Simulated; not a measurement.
## C_i (10-fold void) in C (Fd-3m): charge-transition levels and formation energies

Wanted: the transition levels of a self-interstitial in C (Fd-3m), from a cell of 128 host atoms with 1 C put in.

Program: an electronic-structure code. Level of theory: place-levels on HSE06 runs: charge-transition levels and formation energies with image-charge correction and potential alignment at the atomic sites; PAW set soft_1. Results are calculated unless marked as measured.

**Measured values to reproduce.**

For C, diamond (bulk crystal), “Enhanced Electron Emission Performance and Air‐Surface Stability in ScO‐Terminated Diamond for Thermionic Energy Converters” (2024, pmc:11600692) quotes earlier work: band gap (experimental band gap used as input) 5.47 eV [Literature experimental gap used as input, no source or temperature given; indirect gap …].

In doubt: a hybrid run on one k-point (in some of the runs), which bears on gaps, levels and energies.

### 1. Starting point

The cell holds 129 atoms: 129 C. Its edges and angles: a = 10.052 Å, b = 10.052 Å, c = 10.052 Å, α = 60.0°, β = 60.0°, γ = 60.0°. It derives from C (space group Fd-3m). Nearest the centre at fractional (0.188, 0.688, 0.688): C129 at 0.00 Å, C61 at 1.54 Å, C55 at 1.54 Å, C31 at 1.54 Å, C63 at 1.54 Å, C54 at 1.78 Å, C56 at 1.78 Å, C62 at 1.78 Å.

Screening for the image-charge correction: ε∞ = 5.87, ε0 = 5.87, from a response run on this crystal (DFPT, PBEsol) at that run's own cell.

The cell's shortest repeat is 10.1 Å.

### 2. Charge states

Levels follow from differences of total energies between charge states, each relaxed by itself.

Random displacements of about 0.05 Å break the site symmetry at the start, so that the relaxation can reach a distorted minimum if there is one. Forces are taken at one point at (¼, ¼, ¼). The cell holds 2 electrons more than the neutral one, with a uniform background that keeps it neutral on the whole.

One of the inputs; charge, spin and start change from state to state.

The input, qm2.relax/input.yaml:

```yaml
crystal:
  lattice:
    - [0.0, 1.77688093, 1.77688093]
    - [1.77688093, 0.0, 1.77688093]
    - [1.77688093, 1.77688093, 0.0]
  atoms:
    - { symbol: C, position: [0.0, 0.0, 0.0] }
    - { symbol: C, position: [0.25, 0.25, 0.25] }
  supercell: [4, 4, 4]
  defects: [{ interstitial: { symbol: C, position: [0.1875, 0.6875, 0.6875] } }]
total_charge: -2
basis:
  ecutwfc: 420
  xc_grid: 2
hamiltonian:
  xc: pbesol
  pseudopotentials: { kind: paw, paw: { folder: soft_1 }, xc_functional: pbe }
kpoints:
  mp_grid: { grid: [1, 1, 1], shift: [0.25, 0.25, 0.25] }
scf:
  occupations: { method: fixed }
  max_iter: 80
output:
  forces: true
  charged_corrections:
    epsilon: 5.87
    static_epsilon: 5.87
    defect_position: [0.1875, 0.6875, 0.6875]
relax:
  f_tol: 0.02
  max_steps: 60
  random_displacement: { amplitude: 0.05, seed: 6619 }
checkpoint:
  write: "../qm2.relax.run"
  compress: false
  write_wavefunctions: true
  write_every: 100000
```

Command:

```
$ dft run input.yaml --threads 8 --pin off --max-ram 18841MiB --backend cpu --events-out ev --progress --plain --runs-dir out
```

Exact exchange opens the gap and lessens the self-interaction that spreads bound carriers; this run is a single point that starts from the saved hybrid relaxation.

The run of this state that the levels use, under HSE06:

The input, qm2.hybq/input.yaml:

```yaml
crystal:
  checkpoint: "../qm2.hrelax.run"
  host: checkpoint
total_charge: -2
basis:
  ecutwfc: 420
  xc_grid: 2
hamiltonian:
  xc: hse06
  pseudopotentials: { kind: paw, paw: { folder: soft_1 } }
kpoints:
  mp_grid: { grid: [1, 1, 1], shift: [0.25, 0.25, 0.25] }
scf:
  occupations: { method: fixed }
  max_iter: 80
output:
  forces: true
  charged_corrections:
    epsilon: 5.87
    static_epsilon: 5.87
    defect_position: [0.1875, 0.6875, 0.6875]
  eigenvalues: true
  eigenstates: { localisation: true }
  populations: true
checkpoint:
  read: "../qm2.hrelax.run"
  write: "../qm2.hybq.run"
  compress: false
  write_wavefunctions: false
  write_every: 100000
```

Relaxations under PBEsol at one point at (¼, ¼, ¼); times on 8 threads of Arm Neoverse V1, shared host:

```csv
charge,moment (μB),occupations,outcome,steps,largest displacement against the far atoms (Å),time
−2,0,fixed,converged,17,0.92,2.1 min
−1,1,fixed,converged,16,0.95,5.8 min
0,0,fixed,converged,15,1.13,2.2 min
+1,1,fixed,converged,13,1.12,4.4 min
+2,0,fixed,converged,20,1.12,2.6 min
```

Relaxations under HSE06 at one point at (¼, ¼, ¼); times on 8 threads of Arm Neoverse V1, shared host:

```csv
charge,moment (μB),occupations,outcome,steps,largest displacement against the far atoms (Å),time
−2,0,fixed,converged,6,0.92,17 min
−1,1,fixed,converged,5,0.96,29 min
0,0,fixed,converged,4,1.13,11 min
+1,1,fixed,converged,4,1.13,24 min
+2,0,fixed,converged,4,1.13,10 min
```

Single points under HSE06 at one point at (¼, ¼, ¼); times on 8 threads of Arm Neoverse V1, shared host:

```
charge  moment (μB)  occupations    outcome     time
    −2            0        fixed  converged  2.3 min
    −1            1        fixed  converged  5.8 min
     0            0        fixed  converged  2.2 min
    +1            1        fixed  converged  6.5 min
    +2            0        fixed  converged  2.2 min
```

Distances (Å) from C129 to the nearest atoms after relaxation with HSE06:

```csv
charge,moment (μB),1.,2.,3.,4.,5.,6.
−2,0,C 1.32,C 1.33,C 1.42,C 1.76,C 1.86,C 2.06
−1,1,C 1.31,C 1.32,C 1.75,C 1.93,C 1.95,C 2.16
0,0,C 1.27,C 1.40,C 1.41,C 2.16,C 2.16,C 2.18
+1,1,C 1.28,C 1.40,C 1.40,C 2.17,C 2.17,C 2.18
+2,0,C 1.29,C 1.39,C 1.40,C 2.16,C 2.16,C 2.19
```

### 3. Levels against the band edges, HSE06

A charged cell interacts with its images and the background, and its potential has another zero than the host's. place-levels removes the first by a point-charge model, screened by the static dielectric constant since the ions have relaxed around the charge, and the second by comparing potentials at atoms far from the defect.

The host is a run of the defect-free crystal in the same cutoffs, grids and k-points, so that basis and sampling errors cancel in part in the differences. The host is run in a cell of 2 atoms on a matching mesh. Its band edges are searched through the zone by a band path, so the gap is smaller than, or equal to, that on the mesh. Chemical potentials are energies per atom of C (diamond), run with the same functional and cutoff. Carbon is taken as diamond, which semilocal functionals can put about 0.1 eV an atom over graphite.

The input, levels.hybq.yaml:

```yaml
host:
  run: host.hybq.run
states: [qm2.hybq.run, qm1_M1.hybq.run, q0.hybq.run, qp1_M1.hybq.run, qp2.hybq.run]
geometry_from:
  qm2.hybq.run: qm2.hrelax.run
  qm1_M1.hybq.run: qm1_M1.hrelax.run
  q0.hybq.run: q0.hrelax.run
  qp1_M1.hybq.run: qp1_M1.hrelax.run
  qp2.hybq.run: qp2.hrelax.run
  host.hybq.run: host.hrelax.run
chemical_potentials:
  C:
    energy: -250.883537
    dataset: "<sha256 of the dataset>"
```

Command:

```
$ dft place-levels levels.hybq.yaml -- --threads 8 --pin off --max-ram 18841MiB
```

Numbers of over 12 decimals in the logs are rounded to 6 here.

The program printed:

```text
[... repeated set-up lines and file paths are left out, and long positions are rounded to six places ...]
(+2/+1) 0.424 eV beneath the valence edge (-0.572 eV without the band-filling correction), in the valence band
(+1/0) 1.633 eV above the valence edge, 3.654 eV under the conduction edge
(0/-1) 5.450 eV above the valence edge, in the conduction band; not on the lower envelope
(-1/-2) 4.766 eV above the valence edge, 0.520 eV under the conduction edge; not on the lower envelope
(0/-2) 5.108 eV above the valence edge, 0.178 eV under the conduction edge: charges between them are lowest nowhere
formation energy of charge +2: +10.932 eV with the Fermi level at the valence edge
formation energy of charge +1: +10.508 eV with the Fermi level at the valence edge
formation energy of charge 0: +12.140 eV with the Fermi level at the valence edge
formation energy of charge -1: +17.590 eV with the Fermi level at the valence edge
formation energy of charge -2: +22.357 eV with the Fermi level at the valence edge
  edges by hse06, gap 5.286 eV; the host is sampled to repeats of 10.05 Å
  the defect's cells are sampled to repeats of 10.05 Å, like sampling
  charge +2: -32374.7837 eV with its correction of +1.831 eV, at epsilon 5.87, aligned at sites: +0.0269 eV, mean over 46 atomic sites at or beyond 5.03 Å from the defect at [0.1875, 0.6875, 0.6875], with -0.000002 for the charge's moments and without [...]
  charge +1: -32362.3872 eV with its correction of +0.473 eV, at epsilon 5.87, aligned at sites: +0.0772 eV, mean over 46 atomic sites at or beyond 5.03 Å from the defect at [0.1875, 0.6875, 0.6875], with +0.000001 for the charge's moments and without [...]
  charge 0: +0.000 eV for its dipole among its images, +0.000 omitted
  charge -1: -32329.3674 eV with its correction of +0.255 eV, at epsilon 5.87, aligned at sites: +0.1410 eV, mean over 46 atomic sites at or beyond 5.03 Å from the defect at [0.1875, 0.6875, 0.6875], with +0.000001 for the charge's moments and without [...]
  charge -2: -32311.6325 eV with its correction of +1.176 eV, at epsilon 5.87, aligned at sites: +0.2030 eV, mean over 46 atomic sites at or beyond 5.03 Å from the defect at [0.1875, 0.6875, 0.6875], with +0.000000 for the charge's moments and without [...]
  of the host: (host) hybrid's levels can ripple along a path where its exchange mesh is coarse, and an extremum then takes the crest, of which none of its warnings tells: converge the edges in the exchange mesh (kpoints.mp_grid)
  of states[4] (qp2.hybq.run): how wide its charge is, is not read beside other atoms or cores, and a band state would take no correction. [...]
  of states[3] (qp1_M1.hybq.run): how wide its charge is, is not read beside other atoms or cores, and a band state would take no correction. [...]
  of states[2] (q0.hybq.run): its displacements don't fall off away from the defect: farther atoms stand 0.015 Å off the host's places. [...]
  of states[1] (qm1_M1.hybq.run): how wide its charge is, is not read beside other atoms or cores, and a band state would take no correction. [...]
  of states[0] (qm2.hybq.run): how wide its charge is, is not read beside other atoms or cores, and a band state would take no correction. [...]
```

Elapsed: 0.34 s, on 8 threads of Arm Neoverse V1, shared host.

Levels between the charges placed, in eV above the valence top:

|  | gap (eV) | (+2/+1) | (+1/0) | (0/−1) | (−1/−2) |
| --- | --- | --- | --- | --- | --- |
| HSE06 | 5.29 | -0.42 | 1.63 | 5.45 | 4.77 |

Corrections by state:

```
charge  moment (μB)  image terms and alignment (eV)  band filling (eV)  ε used  over the lowest of its charge, as the program ranks them, band filling apart (eV)
    +2          0.0                           1.831             -0.148    5.87                                                                              0.000
    +1          1.0                           0.473                  -    5.87                                                                              0.000
     0          0.0                           0.000                  -       -                                                                              0.000
    −1          1.0                           0.255                  -    5.87                                                                              0.000
    −2          0.0                           1.176                  -    5.87                                                                              0.000
```

From the program's caveats on the states, each cut to its opening words:

- charge +2, +1 (1 μB), −1 (1 μB), −2: how wide its charge is, is not read beside other atoms or cores, and a band state would take no correction
- charge +2: a band-filling correction moves a carrier to the host's band edge, which changes its energy by -0.148 eV
- charge +2: the far atoms show a dipole or second moment of the defect's charge, for which the correction takes or leaves out 0.195 eV: further moments aren't read, and [...]
- charge +2: its displacements don't fall off away from the defect: farther atoms stand 0.012 Å off the host's places
- charge +1 (1 μB): its displacements don't fall off away from the defect: farther atoms stand 0.013 Å off the host's places
- charge +1 (1 μB), −1 (1 μB): flagged: stability check not made
- charge 0: its displacements don't fall off away from the defect: farther atoms stand 0.015 Å off the host's places

Chemical potentials of the elements' reference phases, run alike. Formation energy by charge state (elemental references; gap 5.29 eV):

```
charge  at valence top (eV)  at conduction bottom (eV)  correction included (eV)
    +2                10.93                      21.50                      1.68
    +1                10.51                      15.79                      0.47
     0                12.14                      12.14                      0.00
    −1                17.59                      12.30                      0.25
    −2                22.36                      11.78                      1.18
```

(Fermi level (eV), lowest formation energy (eV)): (0.00, 10.51), (0.48, 10.99), (0.96, 11.47), (1.44, 11.95), (1.92, 12.14), (2.40, 12.14), (2.89, 12.14), (3.37, 12.14), (3.85, 12.14), (4.33, 12.14), (4.81, 12.14), (5.29, 11.78)

Transition levels lie at 1.63 eV (+1/0) and 5.11 eV (0/−2) above the valence top. The step 0/−2 skips a computed charge state: negative-U behaviour.

### 4. What came out

| Quantity | Value |
| --- | --- |
| gap of the host | 5.29 eV (HSE06) |
| level (plus 2/plus 1) | 0.42 eV below the valence top (-0.57 eV above the valence top without the band-filling term) |
| level (plus 1/0) | 1.63 eV above the valence top |
| level (0/minus 1) | 5.45 eV above the valence top, past the conduction bottom, not a change between lowest states |
| level (minus 1/minus 2) | 4.77 eV above the valence top, not a change between lowest states |
| level (0/minus 2) | 5.11 eV above the valence top |
| lowest of the charges placed, just above the valence top (0.02 eV) | +1 |
| lowest of the charges placed, just below the conduction bottom (0.02 eV) | −2 |
| lowest formation energy at mid-gap of the charges run, elemental references | 12.14 eV |

In words: Of the charges placed (−2, −1, 0, +1 and +2), the lowest changes at 1.63 eV (+1/0) and 5.11 eV (0/−2) above the valence top, in a gap of 5.29 eV. (0/−2) lies nearer to a band edge than the share of the finite-size correction in it (0.59 eV), and that correction holds for a localised charge alone. (0/−2) passes over charge −1, which lies 0.34 eV above the two there; a lower structure or spin state of it, if missed, would change that. Charges below −2 were not placed, so these runs say nothing of levels that involve them. States placed: +2 at 0 μB; +1 at 1 μB; 0 at 0 μB; −1 at 1 μB; −2 at 0 μB. Other spin states or structures, where not listed, weren't placed. The program finds carriers beyond a band edge of the host and adds a band-filling term at charge +2 (-0.15 eV); steps to such a charge show no bound level, and a defect level inside a band would be read the same way. Corrections reach 1.8 eV, so the cell is small for these charges and their levels are rough. At charge −2, −1, 0, +1 and +2 the atom put in ends up to 1.1 Å from its starting place, so the name tells the start alone and the levels can join different sites. At these k-points the host's energy lies 0.034 eV an atom over its dense-mesh value, so formation energies, which change the electron count of bands, can be off by tenths of an eV. Keep in mind: one k-point off the zone centre stands for the whole zone.

Computed beside measured:

| quantity | measured | HSE06 |
| --- | --- | --- |
| band gap (least gap of the host) (eV) | 5.47 | 5.29 (-0.18 eV) |

Measured values from pmc:11600692 (2024).

Verdict: The band gap is off by -0.18 eV. Zero-point and thermal motion shift the measured gap.

[Logs are printed without paths, hosts, clocks, repeated set-up lines and the standing remarks that a program may print on its own settings, such as how far it seeks lower states.]

[Hosts, paths, dates, database ids (printed as entryN), source tags and the programs' standing remarks are cut or masked in the printed files.]

[Where a table of states has a column of steps, it counts the stored structures, which are thinned; the runs took as many ionic steps or more.]

[A defect's name tells the site on which it was built; relaxed atoms can leave that site.]

[For some hosts the program warned that the k-mesh of the response run may be too coarse for force constants and the static dielectric constant; such warnings are not shown here.]
